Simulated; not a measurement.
# Magnetic state of FePt3 (Isoferroplatinum) from several starts

Aim: find out whether FePt3 (Isoferroplatinum) carries moments, and which collinear order costs least.

Calculated with an electronic-structure code; PBEsol; plane-wave spin-polarised DFT, collinear, default PAW files, self-consistent single point.

In doubt: couplings from runs with rigid moments are approximate, which bears on exchange couplings and what follows from them.

### Step 1. Set-up

It takes space group Pm-3m (No. 221, cubic). The conventional cell has a = 3.864 Å, b = 3.864 Å, c = 3.864 Å, α = 90.00°, β = 90.00°, γ = 90.00°. Nearest to Fe lie 12 Pt at 2.73 Å. Pt has 4 Fe at 2.73 Å and 8 Pt at 2.73 Å nearest. Farther neighbours are not listed.

As a file:

```cif
data_structure
_symmetry_space_group_name_H-M 'P 1'
_symmetry_Int_Tables_number 1
_cell_length_a 3.8640
_cell_length_b 3.8640
_cell_length_c 3.8640
_cell_angle_alpha 90.000
_cell_angle_beta 90.000
_cell_angle_gamma 90.000
_cell_volume 57.69
loop_
_atom_site_label
_atom_site_type_symbol
_atom_site_fract_x
_atom_site_fract_y
_atom_site_fract_z
_atom_site_occupancy
Fe1 Fe 0.00000 0.00000 0.00000 1
Pt2 Pt 0.00000 0.50000 0.50000 1
Pt3 Pt 0.50000 0.00000 0.50000 1
Pt4 Pt 0.50000 0.50000 0.00000 1
```

### Step 2. Start 1: ferro +

The density is converged from the given moments; the state reached depends on that start.

All moments start parallel, the simplest order.

File input.yaml:

```yaml
crystal:
  lattice:
    - [3.864, 0.0, 0.0]
    - [0.0, 3.864, 0.0]
    - [0.0, 0.0, 3.864]
  atoms:
    - { symbol: Fe, position: [0.0, 0.0, 0.0], spin: 2.8 }
    - { symbol: Pt, position: [0.0, 0.5, 0.5] }
    - { symbol: Pt, position: [0.5, 0.0, 0.5] }
    - { symbol: Pt, position: [0.5, 0.5, 0.0] }
magnetization:
  spin_polarized: true
kpoints:
  mp_grid: { grid: [10, 10, 10] }
hamiltonian:
  xc: pbesol
scf:
  occupations: { method: fermi_dirac, width: 0.15 }
checkpoint:
  write: ground.run
  compress: false
  write_wavefunctions: false
  write_every: 100000
```

Launch:

```sh
dft run input.yaml --threads 2 --pin off --max-ram 5120MiB --backend cpu --events-out ev --progress --plain --runs-dir out
```

Numbers of over 12 decimals in the logs are rounded to 6 here.

Log:

```text
band count auto-derived: 45 (N_el = 70.0; filled up to band 35; 44 by the electrons, moments and atoms)
Engine: dft, aarch64-unknown-linux-gnu
Pseudopotentials: kind: paw
Pseudopotential: Fe, paw, valence charge 16, recommended cutoff 420 eV (normal), Fe.paw
Pseudopotential: Pt, paw, valence charge 18, recommended cutoff 420 eV (normal), Pt.paw
Functional definition: PBEsol
  exchange = pbesol_x
  correlation = pbesol_c
Crystal: 4 atoms, lattice volume = 57.691 Å³
Basis set: ecut = 420 eV, 1141 PW (Γ)
Bands: 45, of which v1, the nominal top of the filled ones, is band 35 counted from 1 (34 counted from 0)
Symmetry: 48 space group operations
Space group: Pm-3m (ITA 221), of the structure as read, at distance tolerance 3.9e-5 Å
Magnetic group: BNS 221.92 (UNI 1594), of the structure as read, at distance tolerance 3.9e-5 Å
k-points: 56 of 1000
Non-local potential: Fe, projectors of the file, l = 0: 3, l = 1: 2, l = 2: 3, l = 3: 1
Non-local potential: Pt, projectors of the file, l = 0: 3, l = 1: 2, l = 2: 2, l = 3: 1
PAW form: soft (Blöchl's): semilocal exchange-correlation on the pseudo side does not see the compensation charge
PAW frozen core: Fe, regenerated for the run's functional, and the local potential with it (the file was generated under x = pbe(κ = 0.804, μ = 0.219515), c = pbe(β = 0.066725))
PAW frozen core: Pt, regenerated for the run's functional, and the local potential with it (the file was generated under x = pbe(κ = 0.804, μ = 0.219515), c = pbe(β = 0.066725))
PAW one-centre angular grid: Fe, 590 points (default); XC on 64 Gauss nodes
PAW one-centre angular grid: Pt, 590 points (default); XC on 64 Gauss nodes
Initial density: superposition of atomic densities (chi_scale 0.1, normalization cell)
Starting moments: Σ|m| = 2.8 μB on 1 of 4 sites
Initial wavefunctions: pseudopotential atomic-orbital guess
Functional: x = pbesol(κ = 0.804, μ = 0.123457), c = pbesol(β = 0.046)
SCF iter   1: F=—  HF=-41602.246781 eV  |F-HF|=—  |Δ(HF+E_count)|=         —  Δρ=6.66e-2 (↑5.04e-2 ↓6.66e-2)  dr2=8.12e0  dr2_m=2.97e-1  M=3.497 μB ∫|m|=3.550 μB  β_m=0.30  ethr=3.10e-3  ⟨swp⟩=5.4  Hψ=16257  notcnv=0  defer=56
Mixer restart at iter 1: flushing history
preconditioner: auto → Kerker (q_TF=auto, 2.818 Å⁻¹)  [metal: Δε(μ)=0.001 eV  Ē_g=9.160 eV  σ=0.150 eV  W_gap=0.00  n_scr=26 (ndim 8)  ℏωp=30.1 eV  f_vac=0.000  D(μ)=4.81/eV (n_scr^D=56)]
spin=Collinear: Kerker preconditioning applied to the charge; magnetization (m = ρ↑ − ρ↓) channel mixes plain (no charge-response kernel on spin).
SCF iter   2: F=—  HF=-41601.609586 eV  |F-HF|=—  |Δ(HF+E_count)|=   6.37e-1  Δρ=4.72e-2 (↑3.22e-2 ↓4.72e-2)  dr2=3.08e0  dr2_m=2.60e-1  M=3.657 μB ∫|m|=3.727 μB  β_m=0.56  ethr=3.10e-3  ⟨swp⟩=2.3  Hψ=7353  notcnv=0  defer=139
SCF iter   3: F=—  HF=-41601.161461 eV  |F-HF|=—  |Δ(HF+E_count)|=   4.48e-1  Δρ=1.34e-2 (↑1.34e-2 ↓8.53e-3)  dr2=8.30e-2  dr2_m=4.40e-2  M=3.905 μB ∫|m|=4.021 μB  β_m=0.68  ethr=3.10e-3  ⟨swp⟩=2.0  Hψ=8125  notcnv=0  defer=138
SCF iter   4: F=—  HF=-41601.166495 eV  |F-HF|=—  |Δ(HF+E_count)|=   5.03e-3  Δρ=1.15e-2 (↑5.00e-3 ↓1.15e-2)  dr2=8.78e-2  dr2_m=1.27e-2  M=4.037 μB ∫|m|=4.171 μB  β_m=0.64  ethr=1.19e-4  ⟨swp⟩=2.0  Hψ=10346  notcnv=0  defer=150
SCF iter   5: F=—  HF=-41601.165097 eV  |F-HF|=—  |Δ(HF+E_count)|=         —  Δρ=2.36e-3 (↑1.07e-3 ↓2.36e-3)  dr2=1.93e-3  dr2_m=1.31e-3  M=4.060 μB ∫|m|=4.203 μB  β_m=0.64  ethr=1.19e-4  ⟨swp⟩=2.0  Hψ=8943  notcnv=0  defer=143
Mixer restart at iter 5: flushing history
SCF iter   6: F=—  HF=-41601.165594 eV  |F-HF|=—  |Δ(HF+E_count)|=   4.97e-4  Δρ=1.01e-3 (↑1.01e-3 ↓9.59e-4)  dr2=2.30e-4  dr2_m=4.23e-4  M=4.064 μB ∫|m|=4.210 μB  β_m=0.82  ethr=2.75e-6  ⟨swp⟩=2.0  Hψ=8872  notcnv=0  defer=142
SCF iter   7: F=—  HF=-41601.165612 eV  |F-HF|=—  |Δ(HF+E_count)|=   1.81e-5  Δρ=8.33e-4 (↑5.23e-4 ↓8.33e-4)  dr2=9.60e-4  dr2_m=1.97e-5  M=4.072 μB ∫|m|=4.219 μB  β_m=0.68  ethr=3.29e-7  ⟨swp⟩=2.0  Hψ=8877  notcnv=0  defer=143
SCF iter   8: F=—  HF=-41601.165426 eV  |F-HF|=—  |Δ(HF+E_count)|=   1.86e-4  Δρ=2.77e-4 (↑1.27e-4 ↓2.77e-4)  dr2=3.37e-5  dr2_m=7.69e-6  M=4.069 μB ∫|m|=4.216 μB  β_m=0.80  ethr=3.29e-7  ⟨swp⟩=2.0  Hψ=8886  notcnv=0  defer=142
SCF iter   9: F=—  HF=-41601.165450 eV  |F-HF|=—  |Δ(HF+E_count)|=   2.47e-5  Δρ=1.32e-4 (↑6.01e-5 ↓1.32e-4)  dr2=1.38e-5  dr2_m=9.65e-7  M=4.068 μB ∫|m|=4.215 μB  β_m=0.90  ethr=4.81e-8  ⟨swp⟩=2.1  Hψ=7882  notcnv=0  defer=142
SCF iter  10: F=—  HF=-41601.165454 eV  |F-HF|=—  |Δ(HF+E_count)|=   3.17e-6  Δρ=4.67e-5 (↑1.09e-5 ↓4.67e-5)  dr2=2.04e-6  dr2_m=2.24e-7  M=4.067 μB ∫|m|=4.215 μB  β_m=0.86  ethr=1.97e-8  ⟨swp⟩=1.9  Hψ=6329  notcnv=0  defer=143
SCF iter  11: F=—  HF=-41601.165453 eV  |F-HF|=—  |Δ(HF+E_count)|=   2.65e-7  Δρ=1.49e-5 (↑5.44e-6 ↓1.49e-5)  dr2=1.90e-7  dr2_m=1.94e-8  M=4.068 μB ∫|m|=4.215 μB  β_m=0.93  ethr=2.92e-9  ⟨swp⟩=1.9  Hψ=6351  notcnv=0  defer=143
SCF iter  12: F=—  HF=-41601.165453 eV  |F-HF|=—  |Δ(HF+E_count)|=   1.25e-8  Δρ=3.33e-6 (↑1.19e-6 ↓3.33e-6)  dr2=1.27e-8  dr2_m=1.63e-9  M=4.068 μB ∫|m|=4.215 μB  β_m=0.95  ethr=2.72e-10  ⟨swp⟩=2.3  Hψ=7185  notcnv=0  defer=143
SCF iter  13: F=-41601.165453 eV  HF=-41601.165453 eV  |F-HF|=4.71e-9  |Δ(HF+E_count)|=   1.62e-9  Δρ=1.98e-6 (↑6.42e-7 ↓1.98e-6)  dr2=5.12e-9  dr2_m=2.80e-10  M=4.068 μB ∫|m|=4.215 μB  ethr=1.81e-11  ⟨swp⟩=1.0  Hψ=10529  notcnv=0
SCF 1 converged in 13 iterations: F = -41601.165453 eV  dr2 = 5.12e-9
  greatest PAW one-centre occupation: 1.003 electrons in one spin orbital (limit 2), on the Fe atom at site 0 (counted from 0), in its partial waves of l = 1
SCF converged after 13 iterations
Magnetization: 4.0677 μB (37.0338 up, 32.9662 down)
Absolute magnetization: 4.2160 μB (∫|ρ↑−ρ↓|, with the PAW one-centre terms)
Spin contamination: 0.1637 ħ² per cell (⟨S²⟩ above its minimum at these occupations)
Per-site moments (μB) at R_I (Å): [(3.183628, 1.127057), (0.307444, 1.127057), (0.307444, 1.127057), (0.307444, 1.127057)]
Free energy (F): -41601.165453 eV
Harris-Foulkes:  -41601.165453 eV  (|F-HF|=4.71e-9)
Internal energy: -41600.863112 eV  (E = F + TS)
E sigma→0 (E₀):  -41601.014283 eV
Entropy (-TS):   -0.302341 eV (-75.585 meV/atom)
Fermi energy:    22.101886 eV
--- Per-component energies (eV) ---
  E_band       = -633.607509
  E_kinetic    = 2259.440870
  E_local      = -6571.237276  (includes V_loc(G=0)·N_el)
  E_nonlocal   = 832.871359
  E_hartree    = 2538.430214
  E_xc         = -897.717492
  E_vxc        = -1058.076288  (∫ρ·V_xc dr)
  E_paw        = -29285.899944  (= ΣΔE_a)
  E_vpaw       = -1173.465747  (= ΣTr[D̂ρ^β])
  E_aug_tail   = 0.001422  (compensation charges beyond the density's cutoff)
  E_ewald      = -10477.792411
  E_core_change = 1.040145  (= ΣΔE_core)
  E_smearing   = -0.302341  (= −TS)
  E_closure    = 0.000000  (closes the sum)
  Σ components = -41601.165453   (vs F -41601.165453, Δ=0.00e0)
```

Wall time 11 s (2 threads of Arm Neoverse V1, shared host); peak memory 0.5 GiB.

Site moment by atom:

| atom | site moment (μB) |
| --- | --- |
| Fe1 | 3.18 |
| Pt2 | 0.31 |
| Pt3 | 0.31 |
| Pt4 | 0.31 |

The run ends ferromagnetic, with moments up to 3.18 μB.

### Step 3. Order 2, typed as antiferro q=(1/2,1/2,1/2) +−

Wavevectors q are in fractions of the reciprocal vectors of the first cell as typed.

Now an order with opposed moments, at the same cutoff and smearing.

This order needs a doubled cell of 8 atoms.

input.yaml, the sections that differ from step 2:

```yaml
crystal:
  lattice:
    - [7.728, 0.0, 0.0]
    - [3.864, 3.864, 0.0]
    - [3.864, 0.0, 3.864]
  atoms:
    - { symbol: Fe, position: [0.0, 0.0, 0.0], spin: 2.8 }
    - { symbol: Fe, position: [0.5, 0.0, 0.0], spin: -2.8 }
    - { symbol: Pt, position: [0.5, 0.5, 0.5] }
    - { symbol: Pt, position: [0.0, 0.5, 0.5] }
    - { symbol: Pt, position: [0.0, 0.0, 0.5] }
    - { symbol: Pt, position: [0.5, 0.0, 0.5] }
    - { symbol: Pt, position: [0.0, 0.5, 0.0] }
    - { symbol: Pt, position: [0.5, 0.5, 0.0] }
kpoints:
  mp_grid: { grid: [5, 10, 10] }
# magnetization, hamiltonian, scf, checkpoint: as in step 2
```

Log:

```text
[...]
Crystal: 8 atoms, lattice volume = 115.383 Å³
Basis set: ecut = 420 eV, 2229 PW (Γ)
Bands: 89, of which v1, the nominal top of the filled ones, is band 70 counted from 1 (69 counted from 0)
[... 1 set-up line as in the run before ...]
[...]
k-points: 28 of 500
[...]
Starting moments: Σ|m| = 5.6 μB on 2 of 8 sites
Starting magnetic order: antiferromagnet; a translation exchanges its spin sublattices: spin-degenerate at every k-point
[...]
SCF iter   1: F=—  HF=-83204.653843 eV  |F-HF|=—  |Δ(HF+E_count)|=         —  Δρ=6.21e-2 (↑6.21e-2 ↓6.21e-2)  dr2=1.64e1  dr2_m=9.37e-1  M=0.000 μB ∫|m|=6.559 μB  β_m=0.30  ethr=3.10e-3  ⟨swp⟩=5.0  Hψ=7717  notcnv=0  defer=72
[...]
SCF iter  12: F=-83202.261138 eV  HF=-83202.261138 eV  |F-HF|=2.16e-8  |Δ(HF+E_count)|=   7.87e-9  Δρ=2.23e-6 (↑2.23e-6 ↓2.23e-6)  dr2=2.19e-8  dr2_m=9.84e-10  M=0.000 μB ∫|m|=7.170 μB  ethr=3.53e-11  ⟨swp⟩=1.0  Hψ=5096  notcnv=0
SCF 1 converged in 12 iterations: F = -83202.261138 eV  dr2 = 2.19e-8
[...]
SCF converged after 12 iterations
Magnetization: 0.0000 μB (70.0000 up, 70.0000 down)
Absolute magnetization: 7.1392 μB (∫|ρ↑−ρ↓|, with the PAW one-centre terms)
[...]
Per-site moments (μB) at R_I (Å): [(3.272884, 1.127057), (-3.272884, 1.127057), (-2.809205094924542e-16, 1.127057), (2.752376902485219e-16, 1.127057), (-2.4569080786575443e-16, 1.127057), (2.1894857844198995e-16, 1.127057), (3.9198198680190503e-16, 1.127057), (-3.4016527564921525e-16, 1.127057)]
Free energy (F): -83202.261138 eV
[...]
Internal energy: -83201.705235 eV  (E = F + TS)
E sigma→0 (E₀):  -83201.983186 eV
Entropy (-TS):   -0.555903 eV (-69.488 meV/atom)
Fermi energy:    22.045267 eV
[...]
```

Run time: 17 s. Hardware: 2 threads; peak memory 0.7 GiB.

Site moment by atom:

| atom | site moment (μB) |
| --- | --- |
| Fe1 | 3.27 |
| Fe2 | -3.27 |
| Pt3 | 0.00 |
| Pt4 | 0.00 |
| Pt5 | 0.00 |
| Pt6 | 0.00 |
| Pt7 | 0.00 |
| Pt8 | 0.00 |

The run ends antiferromagnetic, with moments up to 3.27 μB, 8.72 meV an atom above the first run in free energy.

### Step 4. Start 3: antiferro q=(0,1/2,1/2) +−

A self-consistent run from these starting moments shows which magnetic state they lead to.

The cell is doubled to 8 atoms to hold this order.

This run holds the same structure in another cell (a 7.728 → 3.864 Å, b 5.465 → 7.728 Å, α 60.0 → 45.0°, β 45.0 → 90.0°, γ 45.0 → 90.0°).

input.yaml, the sections that differ from step 3:

```yaml
crystal:
  lattice:
    - [3.864, 0.0, 0.0]
    - [0.0, 7.728, 0.0]
    - [0.0, 3.864, 3.864]
  atoms:
    - { symbol: Fe, position: [0.0, 0.0, 0.0], spin: 2.8 }
    - { symbol: Fe, position: [0.0, 0.5, 0.0], spin: -2.8 }
    - { symbol: Pt, position: [0.0, 0.0, 0.5] }
    - { symbol: Pt, position: [0.0, 0.5, 0.5] }
    - { symbol: Pt, position: [0.5, 0.75, 0.5] }
    - { symbol: Pt, position: [0.5, 0.25, 0.5] }
    - { symbol: Pt, position: [0.5, 0.25, 0.0] }
    - { symbol: Pt, position: [0.5, 0.75, 0.0] }
kpoints:
  mp_grid: { grid: [10, 5, 10] }
# magnetization, hamiltonian, scf, checkpoint: as in step 3
```

Log:

```text
[...]
Crystal: 8 atoms, lattice volume = 115.383 Å³
Basis set: ecut = 420 eV, 2273 PW (Γ)
Bands: 89, of which v1, the nominal top of the filled ones, is band 70 counted from 1 (69 counted from 0)
Symmetry: 16 space group operations
[...]
k-points: 72 of 500
[...]
Starting moments: Σ|m| = 5.6 μB on 2 of 8 sites
[...]
Free energy (F): -83202.466835 eV
[...]
Internal energy: -83201.933533 eV  (E = F + TS)
E sigma→0 (E₀):  -83202.200184 eV
Entropy (-TS):   -0.533302 eV (-66.663 meV/atom)
Fermi energy:    22.067935 eV
[...]
[key lines of the parts left out:]
SCF converged after 12 iterations
Magnetization: 0.0000 μB (70.0000 up, 70.0000 down)
```

Wall time 44 s (2 threads); peak memory 1.1 GiB; 88 s of CPU time.

Site moment by atom:

| atom | site moment (μB) |
| --- | --- |
| Fe1 | 3.21 |
| Fe2 | -3.21 |
| Pt3 | 0.00 |
| Pt4 | 0.00 |
| Pt5 | 0.00 |
| Pt6 | 0.00 |
| Pt7 | 0.00 |
| Pt8 | 0.00 |

The run ends antiferromagnetic, with moments up to 3.21 μB, 17.0 meV an atom below the first run in free energy.

### Step 5. Run 4 (antiferro q=(0,0,1/2) +−)

This order needs a doubled cell of 8 atoms.

This run holds the same structure in another cell (b 7.728 → 3.864 Å, c 5.465 → 7.728 Å, α 45.0 → 90.0°).

input.yaml, the sections that differ from step 4:

```yaml
crystal:
  lattice:
    - [3.864, 0.0, 0.0]
    - [0.0, 3.864, 0.0]
    - [0.0, 0.0, 7.728]
  atoms:
    - { symbol: Fe, position: [0.0, 0.0, 0.0], spin: 2.8 }
    - { symbol: Fe, position: [0.0, 0.0, 0.5], spin: -2.8 }
    - { symbol: Pt, position: [0.0, 0.5, 0.25] }
    - { symbol: Pt, position: [0.0, 0.5, 0.75] }
    - { symbol: Pt, position: [0.5, 0.0, 0.25] }
    - { symbol: Pt, position: [0.5, 0.0, 0.75] }
    - { symbol: Pt, position: [0.5, 0.5, 0.0] }
    - { symbol: Pt, position: [0.5, 0.5, 0.5] }
kpoints:
  mp_grid: { grid: [10, 10, 5] }
# magnetization, hamiltonian, scf, checkpoint: as in step 4
```

Log:

```text
[...]
Crystal: 8 atoms, lattice volume = 115.383 Å³
Basis set: ecut = 420 eV, 2281 PW (Γ)
Bands: 89, of which v1, the nominal top of the filled ones, is band 70 counted from 1 (69 counted from 0)
[... 1 set-up line as in the run before ...]
[...]
k-points: 63 of 500
[...]
Starting moments: Σ|m| = 5.6 μB on 2 of 8 sites
[...]
Free energy (F): -83202.438562 eV
[...]
Internal energy: -83201.880278 eV  (E = F + TS)
E sigma→0 (E₀):  -83202.159420 eV
Entropy (-TS):   -0.558283 eV (-69.785 meV/atom)
Fermi energy:    22.063366 eV
[...]
[key lines of the parts left out:]
SCF converged after 12 iterations
Magnetization: 0.0000 μB (70.0000 up, 70.0000 down)
```

Wall time 36 s (2 threads); peak memory 1 GiB.

The run ends antiferromagnetic, with moments up to 3.22 μB, 13.5 meV an atom below the first run in free energy.

### Step 6. The states side by side

Lowest of the starts tried; no proof of the ground state. Ranking, by row:

| typed order | final state | order kept | energy over the lowest (meV an atom) | energy (meV a magnetic atom) | largest moment (μB) | net moment (μB a cell) | atoms |
| --- | --- | --- | --- | --- | --- | --- | --- |
| antiferro q=(0,1/2,1/2) +- | antiferromagnetic | yes | 0 | 0 | 3.209 | 0 | 8 |
| antiferro q=(0,0,1/2) +- | antiferromagnetic | yes | 3.534 | 14.14 | 3.221 | 0 | 8 |
| ferro + | ferromagnetic | yes | 16.99 | 67.96 | 3.184 | 4.068 | 4 |
| antiferro q=(1/2,1/2,1/2) +- | antiferromagnetic | yes | 25.71 | 102.8 | 3.273 | 0 | 8 |

### Step 7. Check by the couplings

Couplings from a run on the lowest state (rigid moments), the nearest shells, then any above a tenth of the largest J:

| pair | distance (Å) | mean J (meV) | range within the shell (meV) |
| --- | --- | --- | --- |
| Fe–Fe | 3.86 | -1.12 | 1.7 |
| Fe–Fe | 5.46 | -6.21 | 2.6 |
| Fe–Fe | 6.69 | 0.542 | 0 |
| Fe–Fe | 7.73 | 0.514 | 0.41 |
| Fe–Fe | 8.64 | 0.0528 | 0.21 |
| Fe–Fe | 9.46 | 0.162 | 0.091 |

With E = −Σ J e·e over ordered pairs, summed pair by pair out to 10.93 Å, the orders cost (meV a magnetic atom):

| typed order | self-consistent | from the couplings |
| --- | --- | --- |
| antiferro q=(0,1/2,1/2) +- | 0.0 | 0.0 |
| antiferro q=(0,0,1/2) +- | 14.1 | -5.4 |
| ferro + | 68.0 | 91.6 |
| antiferro q=(1/2,1/2,1/2) +- | 102.8 | 89.3 |

### Step 8. Outcome

```
lowest state found                : antiferromagnetic (typed antiferro q=(0,1/2,1/2) +−)
largest site moment in that state : 3.21 μB
net moment a cell in that state   : 0 μB
next state                        : antiferromagnetic, 14.1 meV a magnetic atom higher
```

**Reading.** Of the runs that finished, the antiferromagnetic state from the start «antiferro q=(0,1/2,1/2) +−» lies lowest, with moments up to 3.21 μB, 14 meV a magnetic atom below the next, another antiferromagnetic state. The moments on Fe change by no more than 3 % between the orders, so they keep their size. A coupling run on the lowest state with moments reads a negative rotation (-27 meV a cell at q = (-0.50, 0.00, -0.50) of its cell, a point of a coarse mesh), so another order, collinear or not, may lie lower; for orders in the ranking the self-consistent energies outweigh this reading. The couplings rank the orders otherwise than the self-consistent runs; why was not tested. These are free energies at a smearing of 0.15 eV; extrapolated to zero width the step to the next state is 20.4 meV a magnetic atom.

What this leaves open: Only free energies at a smearing of 0.15 eV are compared; with states at the Fermi level the differences shift at zero width. Only 4 distinct end states were reached, which is no proof of the ground state: further patterns and wavevectors are not in the ranking. The cell is a database entry; whether it is the phase that this substance takes at low temperature was not checked, so the results belong to this structure alone.

[Logs and program files are shortened in this print: banners, set-up blocks, solver, clock and traceback lines can be left out without a mark of their own.]

[Logs are printed without paths, hosts, clocks, repeated set-up lines and the standing remarks that a program may print on its own settings, such as how far it seeks lower states.]

[Hosts, paths, dates, database ids (printed as entryN), source tags and the programs' standing remarks are cut or masked in the printed files.]

[Where a cell is said to come from a database of computed structures, the database is the Materials Project.]
